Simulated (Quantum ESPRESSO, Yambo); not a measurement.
# Quasiparticle gap of TlCl (Fm-3m) in Yambo, part 3 of 3

How does a plane-wave GW calculation on TlCl (Fm-3m) run from the first input to the gap?

Quantum ESPRESSO 7.5 and Yambo 5.3.0; LDA and many-body steps on it, plane waves. Known limits of the many-body steps: not at the basis limit; exchange with frozen shells missing; no spin-orbit coupling.

So far. Step 3 (Bands along the symmetry lines): The gap is 2.175 eV, as in the run before at this level. Step 4 (Empty states on the mesh, 4×4×4 mesh, 438 bands): On this mesh the gap is 2.175 eV.

## Step 6: Screening and self-energy, 4×4×4 mesh, 438 bands, screening to 217.7 eV

G0W0 replaces the xc potential by the self-energy, built once from these orbitals. Only a window of levels is corrected, while the sums run over the empty bands that the input names.

This step: G0W0 on LDA, plane waves, norm-conserving pseudopotentials.

The input, gw3.in:

```
HF_and_locXC
gw0
dyson
ppa
em1d
rim_cut
RandQpts= 1000000
RandGvec= 1 RL
EXXRLvcs= 54 Ry
VXCRLvcs= 216 Ry
Chimod= "HARTREE"
% BndsRnXp
 1 | 438 |
%
NGsBlkXp= 16 Ry
% LongDrXp
 1 | 1 | 1 |
%
% GbndRnge
 1 | 438 |
%
DysSolver= "n"
ExtendOut
PPAPntXp= 27.21138 eV
% QPkrange
 3 | 3 | 9 | 12 |
 1 | 1 | 9 | 12 |
%
```

Run with:

```
$ OMP_NUM_THREADS=1 mpirun -n 4 yambo -F gw3.in -J gw3 -C gw3 > gw3.log
```

Log:

```text
 Yambo, version 5.3.0

 [02] CORE Variables Setup
 =========================

  [... cell, symmetries and grids as in the set-up ...]

  [02.05] Energies & Occupations
  ==============================

  [X] === General ===
  [X] Electronic Temperature                        :  0.000000  0.000000 [eV K]
  [X] Bosonic    Temperature                        :  0.000000  0.000000 [eV K]
  [X] Finite Temperature mode                       : no
  [X] El. density                                   :  0.29965E+24 [cm-3]
  [X] Fermi Level                                   :  3.521173 [eV]

  [X] === Gaps and Widths ===
  [X] Conduction Band Min                           :  2.175479 [eV]
  [X] Valence Band Max                              :  0.000000 [eV]
  [X] Filled Bands                                  :  10
  [X] Empty Bands                                   :    11   438
  [X] Direct Gap                                    :  2.175479 [eV]
  [X] Direct Gap localized at k                     :  3
  [X] Indirect Gap                                  :  2.175479 [eV]
  [X] Indirect Gap between kpts                     :  3  3
  [X] Last valence band width                       :  2.271194 [eV]
  [X] 1st conduction band width                     :  4.579423 [eV]

 [03] Transferred momenta grid and indexing
 ==========================================

 IBZ Q-points                                      :   8
 BZ  Q-points                                      :   64

 K/Q-points units:
 rlu = crystal or reduced units; cc = cartesian coordinates; iku = interal k-units

 Q [1]          [rlu]:  0.000000  0.000000  0.000000
 Q [2]          [rlu]:  0.27021E-17  0.27021E-17  0.25000
 Q [3]          [rlu]: -0.54041E-17 -0.54041E-17 -0.50000
 Q [4]          [rlu]:  0.65930E-17  0.25000      0.25000
 Q [5]          [rlu]:  0.15700E-16  0.25000      0.50000
 Q [6]          [rlu]: -0.54041E-17  0.25000     -0.25000
 Q [7]          [rlu]: -0.13186E-16 -0.50000     -0.50000
 Q [8]          [rlu]:  0.250000 -0.500000 -0.250000

 [04] Coloumb potential Random Integration (RIM)
 ===============================================

  [04.01] RIM initialization
  ==========================

  * Diagonal components only detected *

  8 x (sBL volume)        :  0.068839 [a.u.]
  sBZ random points       :  1000000
  Points outside the sBZ  :   7996195
  RL volume               :  0.550715 [a.u.]
  Integrated volume       :  0.550977 [a.u.]

  [04.02] RIM integrals
  =====================

  Gamma point sphere radius             :  0.074341 [a.u.]
  Points outside the sphere             :   799659
  [Int_sBZ(q=0) 1/q^2]*(Vol_sBZ)^(-1/3) =:  7.764404
                                 should be <:  7.795600

  Summary of Coulomb integrals for non-metallic bands |Q|[au] RIM/Bare

  Q [1] 0.100000E-4 0.995998 * Q [2] 0.223592 1.064860
  Q [4] 0.258182 1.063169 * Q [6] 0.365124 1.026099
  Q [5] 0.428146 1.019144 * Q [3] 0.447184 1.017217
  Q [7] 0.516364 1.014132 * Q [8] 0.577312 1.010980

 [05] Dipoles
 ============

  [05.01] Setup: observables and procedures
  =========================================

 [06] Dynamic Dielectric Matrix (PPA)
 ====================================

 [WR./gw3//ndb.pp]---------------------------------------------------------------
  Brillouin Zone Q/K grids (IBZ/BZ)                :    8   64    8   64
  RL vectors                                       :   3719 [WF]
  Coulomb cutoff potential                         : none
  Electronic Temperature                           :  0.000000 [K]
  Bosonic    Temperature                           :  0.000000 [K]
  PPA    diel. fun.  energies                      : Slater exchange(X)+Perdew & Wang(C)
  wavefunctions                                    : Slater exchange(X)+Perdew & Wang(C)
  Global Gauge                                     : length
  X matrix size                                    :   537
  X band range                                     :     1   438
  X e/h energy range                               : -1.000000 -1.000000 [eV]
  X Time ordering                                  : R
  X Hxc Kernel                                     : HARTREE
  X Drude frequency                                :  0.000000  0.000000
  X poles                                          :  100.0000 [o/o]
  RL vectors in the sum                            :   3719
  [r,Vnl] included                                 : yes
  Field direction                                  :  0.577350E-5  0.577350E-5  0.577350E-5
  BZ energy Double Grid                            : no
  BZ energy DbGd points                            : 0
  BZ Q point size factor                           : -1.000000
  X Optical Averaged directions                    : none

 [07] Local Exchange-Correlation + Non-Local Fock
 ================================================

 [VXC] Plane waves :  24045
 [EXS] Plane waves :  3071

 QP @ state[ 1 ] K range:  1  1
 QP @ state[ 1 ] b range:   9  12
 QP @ state[ 2 ] K range:  3  3
 QP @ state[ 2 ] b range:   9  12

 [xc] Functional : Slater exchange(X)+Perdew & Wang(C)
 [xc] LIBXC used to calculate xc functional
  PP Number of Atomic Species                      :  2
  NLCC RL compoments                               :  24045
  PP Number of Atomic Species                      :  2
  NLCC RL compoments                               :  24045

 [xc] E_xc :  -9.372665 [Ha]
      E_xc :  -18.74533 [Ry]

  Local XC kind (lXC) : Slater exchange(X)+Perdew & Wang(C)
  Non-Local XC kind (nlXC) : Hartree-Fock

  Corrections @ K [1] :  [eV]
 <9|nlXC|9> = -18.07756 -0.29281E-17 <9|lXC|9> = -13.66538  0.94224E-25
 <10|nlXC|10> = -18.07765  0.54133E-17 <10|lXC|10> = -13.66538 -0.14161E-15
 <11|nlXC|11> = -6.272672  0.12388E-17 <11|lXC|11> = -10.42818  0.19026E-21
 <12|nlXC|12> = -6.272458  0.11440E-17 <12|lXC|12> = -10.42818  0.15373E-21

  Corrections @ K [3] :  [eV]
 <9|nlXC|9> = -18.20892  0.18910E-16 <9|lXC|9> = -13.99080 -0.26553E-16
 <10|nlXC|10> = -17.13786  0.55406E-17 <10|lXC|10> = -14.38755  0.94410E-16
 <11|nlXC|11> = -5.118275 -0.36744E-17 <11|lXC|11> = -8.435000  0.47204E-16
 <12|nlXC|12> = -5.793239  0.25428E-17 <12|lXC|12> = -9.488837 -0.76707E-16

 [08] Dyson equation: Newton solver
 ==================================

  [08.01] G0W0 (W PPA)
  ====================

  [  GW  ] Bands range     :     1   438
  [GW/PPA] G damping       :  0.100000 [eV]

  QP @ state[ 1 ] K range:  1  1
  QP @ state[ 1 ] b range:   9  12
  QP @ state[ 2 ] K range:  3  3
  QP @ state[ 2 ] b range:   9  12

   Sc/G bands                                       :     1   438
   Sc/G damping                                     :  0.100000 ev
   Sc bands terminator                              : no
   Sx RL components                                 :  3071

   QP @ state[ 1 ] K range                          :  1  1
   QP @ state[ 1 ] b range                          :   9  12
   QP @ state[ 2 ] K range                          :  3  3
   QP @ state[ 2 ] b range                          :   9  12
   GF energies kind                                 : Slater exchange(X)+Perdew & Wang(C)
   GF WF`s kind                                     : Slater exchange(X)+Perdew & Wang(C)
   Xs energies kind                                 : Slater exchange(X)+Perdew & Wang(C)
   Xs WF`s kind                                     : Slater exchange(X)+Perdew & Wang(C)

 [11] Game Over & Game summary
```

This step gave:

```
G0W0 gap on the points computed              : 4.069 eV
starting gap on the mesh                     : 2.175 eV
k of the valence top                         : 0, 0, -0.5
k of the conduction bottom                   : 0, 0, -0.5
least direct G0W0 gap on the computed points : 4.069 eV
Z at the valence top                         : 0.7987
Z at the conduction bottom                   : 0.8388
```

The gap on the mesh goes from 2.18 eV to 4.07 eV, a correction of +1.89 eV.

Limits: finite bands, cutoff and mesh; exchange with frozen shells missing; no spin-orbit coupling. v1 is the top filled band, c1 the lowest empty one. Levels before and after the correction, in eV, zero at the valence-band top of each column:

|  | conduction bottom | valence top |
| --- | --- | --- |
| Kohn-Sham | 2.18 | 0.00 |
| G0W0 | 4.07 | 0.00 |

|  | level | energy (eV) |
| --- | --- | --- |
| Kohn-Sham | (0 0 -0.5) v2 | -1.622 |
| Kohn-Sham | (0 0 -0.5) v1 | 0.000 |
| Kohn-Sham | (0 0 -0.5) c1 | 2.175 |
| Kohn-Sham | (0 0 -0.5) c2 | 4.595 |
| G0W0 | (0 0 -0.5) v2 | -1.629 |
| G0W0 | (0 0 -0.5) v1 | 0.000 |
| G0W0 | (0 0 -0.5) c1 | 4.069 |
| G0W0 | (0 0 -0.5) c2 | 6.648 |

## Step 7: Where the time went

Times are wall times on the hardware named with each run, good to a factor of about two.

| step | time | memory (GiB) |
| --- | --- | --- |
| ground state | 4.8 s | 0.24 |
| bands along the symmetry lines | 5.2 s | 0.22 |
| empty states on the mesh | 55 s | 0.74 |

## Step 8: Results

* LDA gap: 2.18 eV, direct
* G0W0 gap on the mesh: 4.07 eV
* GW settings: 4×4×4 mesh, 438 bands, screening to 217.7 eV, Godby-Needs plasmon pole
* known limits: not at the basis limit; exchange with frozen shells missing; no spin-orbit coupling

What this shows: G0W0 moves the gap on the mesh from 2.18 eV to 4.07 eV (+1.89 eV), with Z of 0.80 and 0.84 at the edges. Only 2 of the mesh's irreducible points were corrected, so a valley elsewhere could overtake. The dearest step here is «screening and self-energy». Bands and cutoff are finite, so the gap is not at the basis limit. The miss can reach some tenths of an eV and take either sign; the mesh is an error of its own. In the G0W0 run levels were corrected at 2 k points alone, so a gap called «on the mesh» is the least over those, and an edge elsewhere would be missed. Where an edge is built on 6p states of lead, bismuth or thallium, scalar-relativistic gaps usually stand too wide, by a few tenths to over one eV. The norm-conserving file of at least one element keeps a d shell over frozen s and p shells of the same row. Exchange with those shells is missing from the self-energy, an error of 0.3 to 0.9 eV in cases checked, whose sign depends on which edge lies on those atoms. The many-body steps are scalar-relativistic: spin-orbit coupling is not in them.

[Paths, hosts, dates, memory and timing lines, banners, echoed tables and standing remarks are left out of the program output.]

[Logs are printed without paths, hosts, clocks, repeated set-up lines and the standing remarks that a program may print on its own settings, such as how far it seeks lower states.]

[Runs of the session that timed out or met a known fault of the program may be left out.]

[Hosts, paths, dates, database ids (printed as entryN), source tags and the programs' standing remarks are cut or masked in the printed files.]
